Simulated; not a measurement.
# GeSb2Te4: what the settings do to the optical spectrum

How far do the settings move the optical read-outs of GeSb2Te4?

Method: DFT, PBE, plane-wave PAW, default files, scalar-relativistic, independent-particle optical response without local fields.

**1. Starting point**

The structure is trigonal, space group R-3m (No. 166). Conventional cell: a = 4.319 Å, b = 4.319 Å, c = 39.684 Å, α = 90.00°, β = 90.00°, γ = 120.00°. Nearest to Te lie 3 Ge at 3.01 Å and 3 Te at 3.31 Å. Nearest to Te lie 3 Sb at 3.03 Å and 3 Te at 3.31 Å. Sb has 3 Te at 3.03 Å and 3 Sb at 3.24 Å nearest. Nearest to Ge lie 6 Te at 3.01 Å. Farther neighbours and most contacts between anions are not listed.

Coordinates:

```cif
data_structure
_symmetry_space_group_name_H-M 'P 1'
_symmetry_Int_Tables_number 1
_cell_length_a 13.4610
_cell_length_b 13.4610
_cell_length_c 13.4610
_cell_angle_alpha 18.462
_cell_angle_beta 18.462
_cell_angle_gamma 18.462
_cell_volume 213.65
loop_
_atom_site_label
_atom_site_type_symbol
_atom_site_fract_x
_atom_site_fract_y
_atom_site_fract_z
_atom_site_occupancy
Te1 Te 0.70897 0.70897 0.70897 1
Te2 Te 0.29103 0.29103 0.29103 1
Te3 Te 0.56968 0.56968 0.56968 1
Te4 Te 0.43032 0.43032 0.43032 1
Sb5 Sb 0.85941 0.85941 0.85941 1
Sb6 Sb 0.14059 0.14059 0.14059 1
Ge7 Ge 0.00000 0.00000 0.00000 1
```

**2. Spectrum**

With the density converged, the vertical transitions are summed over the zone.

Input file input.yaml:

```yaml
crystal:
  lattice:
    - [2.1592890373, 1.246666107, 13.2280394098]
    - [-2.1592890373, 1.246666107, 13.2280394098]
    - [0.0, -2.4933322139, 13.2280394098]
  atoms:
    - { symbol: Te, position: [0.708972, 0.708972, 0.708972] }
    - { symbol: Te, position: [0.291028, 0.291028, 0.291028] }
    - { symbol: Te, position: [0.569683, 0.569683, 0.569683] }
    - { symbol: Te, position: [0.430317, 0.430317, 0.430317] }
    - { symbol: Sb, position: [0.859411, 0.859411, 0.859411] }
    - { symbol: Sb, position: [0.140589, 0.140589, 0.140589] }
    - { symbol: Ge, position: [0.0, 0.0, 0.0] }
kpoints:
  mp_grid: { grid: [6, 6, 6] }
scf:
  occupations: { method: fermi_dirac, width: 0.05 }
hamiltonian:
  xc: pbe
  pseudopotentials: { kind: paw }
output:
  optics:
    e_range: [0, 14]
    de: 0.05
    sigma: 0.1
    drude_damping: 0.03
    nscf_kmesh: { grid: [6, 6, 6] }
    bands: { spectra_wanted_up_to: 14 }
```

On the command line:

```bash
$ dft run input.yaml --threads 4 --pin off --max-ram 8192MiB --backend cpu --events-out ev --progress --plain --runs-dir out
```

Numbers of over 12 decimals in the logs are rounded to 6 here.

Output:

```text
[...]
Crystal: 7 atoms, lattice volume = 213.652 Å³
Basis set: ecut = 420 eV, 4191 PW (Γ), FFT grids on a1−a3, a2−a3, a3
Bands: 65, of which v1, the nominal top of the filled ones, is band 54 counted from 1 (53 counted from 0)
[...]
Space group: R-3m (ITA 166), of the structure as read, at distance tolerance 6.0e-5 Å
k-points: 32 of 216
[...]
SCF 1 converged in 13 iterations: F = -45183.726345 eV  dr2 = 3.70e-12
[...]
SCF converged after 13 iterations
Free energy (F): -45183.726345 eV
[...]
Fermi energy:    9.421156 eV
[...]
(head of the table of spectra)
# intraband_term = drude
# n_periodic_directions = 3
# eps1_interband_at_0(xx yy zz xy xz yz) = 511.713128 511.713128 348.877230 0.000000 -0.000000 -0.000000
# eps1_interband_at_0_completed(xx yy zz) = 511.806545 511.806545 348.970634
# k_sum = mesh_cells
# eps2_relative_error = 0.0033
# drude_weight_relative_error = 0.0741
# eps1_interband_at_0_relative_error = 0.0152
# f_sum_interband_n_eff(xx yy zz) = 54.884244 54.884244 55.298935
# f_sum_interband_n_eff_momentum_only(xx yy zz) = 36.532330 36.532330 36.262659
# fermi_ev = 9.389240
# fermi_mp_grid = 6 6 6
# fermi_mp_shift = 0 0 0
# occupation_method = fermi_dirac
# smearing_width_ev = 5e-2
# drude_damping_ev = 3e-2
# drude_plasma_energy_squared_ev2(xx yy zz xy xz yz) = 6.106252 6.106252 3.846618 0.000000 -0.000000 -0.000000
# drude_plasma_energy_ev(xx yy zz) = 2.471083 2.471083 1.961280
# f_sum_intraband_n_eff(xx yy zz) = 0.946167 0.946167 0.596035
# f_sum_n_eff(xx yy zz) = 55.830411 55.830411 55.894971 of n_electrons = 108.000000
```

It took 18 min on 4 threads of Arm Neoverse V1, shared host; peak memory 2.6 GiB; 56 min of CPU time.

Read-outs, printed or worked out from the files:

```
main peak of the optical conductivity above 1 eV, first axis : 6.728 eV
Drude plasma energy, first axis                              : 2.471 eV
bands summed                                                 : 128
spectra valid up to                                          : 20.44 eV
program's estimate of the k-sum error in Im epsilon          : 0.33 %
electrons in the f-sum                                       : 55.83
```

The Im ε has structure finer than the step of the table below, so its rows give means over 0.5 eV, whole bins alone (the curve runs from 0.3 to 14 eV). Peaks (eV: height): E ∥ x or y 0.50: 527; E ∥ z 0.60: 580.

Table of Im ε by photon energy; means over each step:

```
photon energy (eV)  E ∥ x or y  E ∥ z
               1.0        89.7    135
               1.5        18.4   25.1
               2.0        5.96   7.47
               2.5        3.62   3.27
               3.0        3.67   2.42
               3.5        3.88   2.58
               4.0        3.09   2.32
               4.5        2.43   1.89
               5.0        2.12   1.63
               5.5        3.19   2.07
               6.0        5.88   4.43
               6.5        6.79   5.72
               7.0        5.62   5.42
               7.5        3.99   4.21
               8.0        3.00   2.84
               8.5        2.24   2.12
               9.0        1.77   1.58
               9.5        1.42   1.26
              10.0        1.20   1.10
              10.5        1.05   1.00
              11.0       0.958  0.918
              11.5       0.823  0.843
              12.0       0.783  0.792
              12.5       0.778  0.740
              13.0       0.730  0.690
              13.5       0.552  0.524
```

**3. Functional LDA**

The cell stays as it is, so only the potential changes with the functional.

This step: DFT, LDA, plane-wave PAW, default files, scalar-relativistic, independent-particle optical response without local fields.

Changes to input.yaml since step 2:

```diff
@@ -18,3 +18,3 @@
 hamiltonian:
-  xc: pbe
+  xc: lda
   pseudopotentials: { kind: paw }
```

Output:

```text
[...]
Crystal: 7 atoms, lattice volume = 213.652 Å³
Basis set: ecut = 420 eV, 4191 PW (Γ), FFT grids on a1−a3, a2−a3, a3
Bands: 65, of which v1, the nominal top of the filled ones, is band 54 counted from 1 (53 counted from 0)
[...]
k-points: 32 of 216
[...]
SCF 1 converged in 13 iterations: F = -44196.020729 eV  dr2 = 7.28e-12
[...]
SCF converged after 13 iterations
Free energy (F): -44196.020729 eV
[...]
Fermi energy:    9.080418 eV
[...]
(head of the table of spectra)
# intraband_term = drude
# n_periodic_directions = 3
[...]
# eps1_interband_at_0_completed(xx yy zz) = 523.533433 523.533433 359.397102
# k_sum = mesh_cells
# eps2_relative_error = 0.0029
# drude_weight_relative_error = 0.0680
# eps1_interband_at_0_relative_error = 0.0146
# f_sum_interband_n_eff(xx yy zz) = 55.014740 55.014740 55.420781
# f_sum_interband_n_eff_momentum_only(xx yy zz) = 36.448497 36.448497 36.250649
# fermi_ev = 9.050865
# fermi_mp_grid = 6 6 6
# fermi_mp_shift = 0 0 0
# occupation_method = fermi_dirac
# smearing_width_ev = 5e-2
# drude_damping_ev = 3e-2
[...]
# drude_plasma_energy_ev(xx yy zz) = 2.452846 2.452846 1.963149
# f_sum_intraband_n_eff(xx yy zz) = 0.932253 0.932253 0.597172
# f_sum_n_eff(xx yy zz) = 55.946993 55.946993 56.017953 of n_electrons = 108.000000
```

Wall time 18 min (4 threads); peak memory 2.6 GiB; 58 min of CPU time.

This step gave:

| Item | Value |
| --- | --- |
| main peak of the optical conductivity above 1 eV, first axis | 6.710 eV |
| Drude plasma energy, first axis | 2.453 eV |
| spectra valid up to | 20.46 eV |
| program's estimate of the k-sum error in Im epsilon | 0.29 % |
| electrons in the f-sum | 55.95 |

The Im ε, E ∥ x or y has structure finer than the step of the table below, so its rows give means over 0.25 eV, whole bins alone (the curve runs from 0.3 to 14 eV). Peaks (eV: height): base run 0.500: 527; functional LDA 0.500: 561.

The runs together, line E ∥ x or y. Table of Im ε, E ∥ x or y by photon energy; means over each step:

```
photon energy (eV)  base run  functional LDA
              0.50       475             500
              0.75       224             221
              1.00      82.6            79.5
              1.25      35.9            32.5
              1.50      17.1            15.5
              1.75      9.42            8.59
              2.00      5.67            5.23
              2.25      4.15            3.94
              2.50      3.53            3.39
              2.75      3.53            3.43
              3.00      3.62            3.59
              3.25      3.97            3.90
              3.50      3.93            3.81
              3.75      3.52            3.41
              4.00      3.08            2.96
              4.25      2.72            2.60
              4.50      2.45            2.31
              4.75      2.15            2.05
              5.00      2.09            2.00
              5.25      2.27            2.20
              5.50      2.98            2.99
              5.75      5.13            5.12
              6.00      5.77            5.65
              6.25      6.39            6.35
              6.50      6.83            6.86
              6.75      6.75            6.79
              7.00      5.55            5.41
              7.25      4.65            4.66
              7.50      4.00            4.01
              7.75      3.34            3.34
              8.00      3.02            3.02
              8.25      2.61            2.61
              8.50      2.23            2.22
              8.75      1.97            1.96
              9.00      1.77            1.76
              9.25      1.58            1.58
              9.50      1.42            1.42
              9.75      1.28            1.28
             10.00      1.21            1.21
             10.25      1.12            1.13
             10.50      1.05            1.06
             10.75      1.00            1.00
             11.00     0.965           0.957
             11.25     0.885           0.884
             11.50     0.823           0.830
             11.75     0.774           0.772
             12.00     0.786           0.785
             12.25     0.784           0.794
             12.50     0.777           0.786
             12.75     0.778           0.787
             13.00     0.734           0.753
             13.25     0.645           0.665
             13.50     0.544           0.556
             13.75     0.494           0.501
```

The conductivity's main peak above 1 eV goes from 6.73 to 6.71 eV and the Drude plasma energy along the first axis goes from 2.47 to 2.45 eV, at about the same cost.

**4. Functional r2SCAN**

The geometry of step 2 again, with the functional and the cutoff changed.

One rung up from the GGA: a meta-GGA.

This step: DFT, r2SCAN, plane-wave PAW, default files, scalar-relativistic, independent-particle optical response without local fields.

Changes to input.yaml since step 3:

```diff
@@ -18,3 +18,3 @@
 hamiltonian:
-  xc: lda
+  xc: r2scan
   pseudopotentials: { kind: paw }
```

Total energies of two functionals don't compare. The cutoff isn't typed and follows the default for these files.

Output:

```text
[...]
Crystal: 7 atoms, lattice volume = 213.652 Å³
Basis set: ecut = 500 eV, 5383 PW (Γ), FFT grids on a1−a3, a2−a3, a3, exchange–correlation on 128×128×400 points (64 copies of the dense FFT grid, shifted against one another)
Bands: 65, of which v1, the nominal top of the filled ones, is band 54 counted from 1 (53 counted from 0)
[...]
k-points: 32 of 216
[...]
SCF 1 converged in 13 iterations: F = -45280.092763 eV  dr2 = 6.63e-12
[...]
SCF converged after 13 iterations
Free energy (F): -45280.092763 eV
[...]
Fermi energy:    9.328754 eV
[...]
(head of the table of spectra)
# intraband_term = drude
# n_periodic_directions = 3
[...]
# eps1_interband_at_0_completed(xx yy zz) = 471.400006 471.400006 313.511855
# k_sum = mesh_cells
# eps2_relative_error = 0.0019
# drude_weight_relative_error = 0.0960
# eps1_interband_at_0_relative_error = 0.0138
# f_sum_interband_n_eff(xx yy zz) = 57.754650 57.754650 58.220755
# f_sum_interband_n_eff_momentum_only(xx yy zz) = 34.873727 34.873727 34.436689
# fermi_ev = 9.292385
# fermi_mp_grid = 6 6 6
# fermi_mp_shift = 0 0 0
# occupation_method = fermi_dirac
# smearing_width_ev = 5e-2
# drude_damping_ev = 3e-2
[...]
# drude_plasma_energy_ev(xx yy zz) = 2.556943 2.556943 1.987656
# f_sum_intraband_n_eff(xx yy zz) = 1.013060 1.013060 0.612175
# f_sum_n_eff(xx yy zz) = 58.767711 58.767711 58.832930 of n_electrons = 108.000000
```

Run time: 26 min. Hardware: 4 threads; peak memory 3.2 GiB; 73 min of CPU time.

Read-outs, printed or worked out from the files:

| Item | Value |
| --- | --- |
| main peak of the optical conductivity above 1 eV, first axis | 7.307 eV |
| Drude plasma energy, first axis | 2.557 eV |
| spectra valid up to | 21.61 eV |
| program's estimate of the k-sum error in Im epsilon | 0.19 % |
| electrons in the f-sum | 58.77 |

The Im ε, E ∥ x or y has structure finer than the step of the table below, so its rows give means over 0.25 eV, whole bins alone (the curve runs from 0.3 to 14 eV). Peaks (eV: height): base run 0.500: 527; functional r2SCAN 0.550: 428.

The runs together, line E ∥ x or y. Im ε, E ∥ x or y against photon energy; means over each step:

```
photon energy (eV)  base run  functional r2SCAN
              0.50       475                382
              0.75       224                254
              1.00      82.6               90.5
              1.25      35.9               49.1
              1.50      17.1               25.2
              1.75      9.42               13.6
              2.00      5.67               8.07
              2.25      4.15               5.26
              2.50      3.53               3.94
              2.75      3.53               3.52
              3.00      3.62               3.64
              3.25      3.97               3.64
              3.50      3.93               3.95
              3.75      3.52               3.89
              4.00      3.08               3.53
              4.25      2.72               3.09
              4.50      2.45               2.78
              4.75      2.15               2.44
              5.00      2.09               2.12
              5.25      2.27               1.95
              5.50      2.98               1.97
              5.75      5.13               2.15
              6.00      5.77               2.99
              6.25      6.39               4.65
              6.50      6.83               5.14
              6.75      6.75               5.82
              7.00      5.55               6.09
              7.25      4.65               6.04
              7.50      4.00               5.41
              7.75      3.34               4.51
              8.00      3.02               3.92
              8.25      2.61               3.35
              8.50      2.23               2.96
              8.75      1.97               2.62
              9.00      1.77               2.24
              9.25      1.58               1.98
              9.50      1.42               1.79
              9.75      1.28               1.60
             10.00      1.21               1.45
             10.25      1.12               1.31
             10.50      1.05               1.22
             10.75      1.00               1.13
             11.00     0.965               1.06
             11.25     0.885               1.02
             11.50     0.823              0.994
             11.75     0.774              0.937
             12.00     0.786              0.852
             12.25     0.784              0.794
             12.50     0.777              0.796
             12.75     0.778              0.785
             13.00     0.734              0.760
             13.25     0.645              0.760
             13.50     0.544              0.743
             13.75     0.494              0.674
```

The conductivity's main peak above 1 eV goes from 6.73 to 7.31 eV and the Drude plasma energy along the first axis goes from 2.47 to 2.56 eV, at 1.5 times the base run's time.

**5. Runs side by side**

Times are for 4 threads of Arm Neoverse V1, shared host. Results by setting:

```
no.                run  Drude plasma energy, first axis (eV)  main peak of the optical conductivity above 1 eV, first axis (eV)    time  memory (GiB)
  1           spectrum                                 2.471                                                              6.728  18 min           2.6
  2     functional LDA                                 2.453                                                              6.710  18 min           2.6
  3  functional r2SCAN                                 2.557                                                              7.307  26 min           3.2
```

**6. Results**

```json
{"main peak of the optical conductivity above 1 eV, first axis": "6.73 eV", "Drude plasma energy, first axis": "2.47 eV"}
```

In words: The Drude plasma energy along the first axis moves most in “functional r2SCAN” (+3 %). It changes by under 1 % in “functional LDA”. Along x the bare Drude plasma energy is 2.5 eV; Re ε first rises through zero at 0.12 eV, far lower, because interband transitions screen the carriers. Im ε is 272 there, so the loss peak at that energy is weak. Across the runs of step 5 the Drude plasma energy, first axis runs from 2.45 eV (functional LDA) to 2.56 eV (functional r2SCAN). In the base run ε includes the program's bounded estimate of what the bands above those summed add. The carriers' damping of 0.03 eV is typed, not computed; at 0.8 eV the carriers give 0 % of Im ε along the first axis; the rest comes from the sum over bands, which at low energy also holds close bands and the noise of the mesh. Spin-orbit coupling is left out although heavy atoms are present. The Fermi-Dirac width of 0.05 eV acts as an electron temperature of 580 K in the carriers' term.

[Logs are printed without paths, hosts, clocks, repeated set-up lines and the standing remarks that a program may print on its own settings, such as how far it seeks lower states.]

[Hosts, paths, dates, database ids (printed as entryN), source tags and the programs' standing remarks are cut or masked in the printed files.]
